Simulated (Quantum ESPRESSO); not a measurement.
Consider InTe (Pm-3m).

```
Te In
1.0
     3.61000    0.00000    0.00000
     0.00000    3.61000    0.00000
     0.00000    0.00000    3.61000
Te In
1 1
Cartesian
  1.8050 1.8050 1.8050
  0.0000 0.0000 0.0000
```

Absorber: atom 2, with 8 Te at 3.13 Å (cubic, site symmetry m-3m). Method: Quantum ESPRESSO XSpectra, LDA, excited-electron core hole (neutral cell), 8-atom cell with 6.3 Å between holes, 5×5×5 k points, dipole transitions, Lorentzian half width 3.96 eV (not a setting of the program: the run's 0.4 eV curve was folded afterwards with a further Lorentzian).

Question: What does the In K edge look like?

Main maxima up to 30 eV above the zero (height): 4.1 eV (1.26) and 27.3 eV (0.97). A K edge sees empty p states on the absorber. 

The In K spectrum (energy from the energy zero of the input (xe0, at the border of filled and empty states); intensity scaled to a mean of 1 over the first 20 eV; folded afterwards to Lorentzian half width 3.96 eV; the points at xe0, where the cut of filled states can leave a spike, are interpolated):

| E (eV) | intensity |
| --- | --- |
| -2.0 | 0.54 |
| -1.5 | 0.60 |
| -1.0 | 0.66 |
| -0.5 | 0.74 |
| 0.0 | 0.81 |
| 0.5 | 0.89 |
| 1.0 | 0.97 |
| 1.5 | 1.05 |
| 2.0 | 1.12 |
| 2.5 | 1.17 |
| 3.0 | 1.22 |
| 3.5 | 1.25 |
| 4.0 | 1.26 |
| 4.5 | 1.25 |
| 5.0 | 1.23 |
| 5.5 | 1.19 |
| 6.0 | 1.15 |
| 6.5 | 1.10 |
| 7.0 | 1.05 |
| 7.5 | 1.01 |
| 8.0 | 0.97 |
| 8.5 | 0.94 |
| 9.0 | 0.92 |
| 9.5 | 0.91 |
| 10.0 | 0.90 |
| 10.5 | 0.90 |
| 11.0 | 0.90 |
| 11.5 | 0.90 |
| 12.0 | 0.90 |
| 12.5 | 0.91 |
| 13.0 | 0.92 |
| 13.5 | 0.92 |
| 14.0 | 0.93 |
| 14.5 | 0.93 |
| 15.0 | 0.94 |
| 15.5 | 0.94 |
| 16.0 | 0.94 |
| 16.5 | 0.94 |
| 17.0 | 0.94 |
| 17.5 | 0.94 |
| 18.0 | 0.93 |
| 18.5 | 0.93 |
| 19.0 | 0.93 |
| 19.5 | 0.93 |
| 20.0 | 0.93 |
| 20.5 | 0.94 |
| 21.0 | 0.94 |
| 21.5 | 0.94 |
| 22.0 | 0.95 |
| 22.5 | 0.95 |
| 23.0 | 0.95 |
| 23.5 | 0.96 |
| 24.0 | 0.96 |
| 24.5 | 0.96 |
| 25.0 | 0.96 |
| 25.5 | 0.96 |
| 26.0 | 0.96 |
| 26.5 | 0.97 |
| 27.0 | 0.97 |
| 27.5 | 0.97 |
| 28.0 | 0.96 |
| 28.5 | 0.96 |
| 29.0 | 0.95 |
| 29.5 | 0.94 |
| 30.0 | 0.92 |
| 30.5 | 0.90 |
| 31.0 | 0.89 |
| 31.5 | 0.87 |
| 32.0 | 0.86 |

The primitive cell holds an odd number of electrons, so a spin-paired run has to come out metallic; that is right for a metal, but some such compounds are magnetic or distorted insulators. The holes are only 6.3 Å apart, so the shape is probably not converged with cell size; no larger cell was run here. The structure is a published determination, not relaxed.

Measured cost of the runs behind these results (LDA, InTe, cutoff 41 Ry), all on 4 MPI ranks of Arm Neoverse V1, shared host:

| program | run | atoms | k-mesh | core hole | wall time |
| --- | --- | --- | --- | --- | --- |
| Quantum ESPRESSO's pw.x | SCF | 2 | 7×7×7 | – | 2.9 s |
| Quantum ESPRESSO's pw.x | SCF | 8 | 5×5×5 | XCH | 24 s |
| Quantum ESPRESSO's xspectra.x | absorption spectrum | 8 | 5×5×5 | XCH | 1.7 min |

Each time is that of one step. Some steps read the files of earlier runs, which need not all be listed here.

[Banner, clock and machine lines of the logs are left out without a mark of their own.]

[Logs are printed without paths, hosts, clocks, repeated set-up lines and the standing remarks that a program may print on its own settings, such as how far it seeks lower states.]

[Hosts, paths, dates, database ids (printed as entryN), source tags and the programs' standing remarks are cut or masked in the printed files.]

[Lists of maxima count a maximum above −3 eV only where it reaches 4 % of the highest in the window and stands out from its surroundings by 2 % of it (1.5 % where it reaches 55 %); shoulders and weaker maxima are passed over, and of the rest the first, up to two pre-edge ones and the few strongest are named.]

[This study's Quantum ESPRESSO runs used version 7.5.]
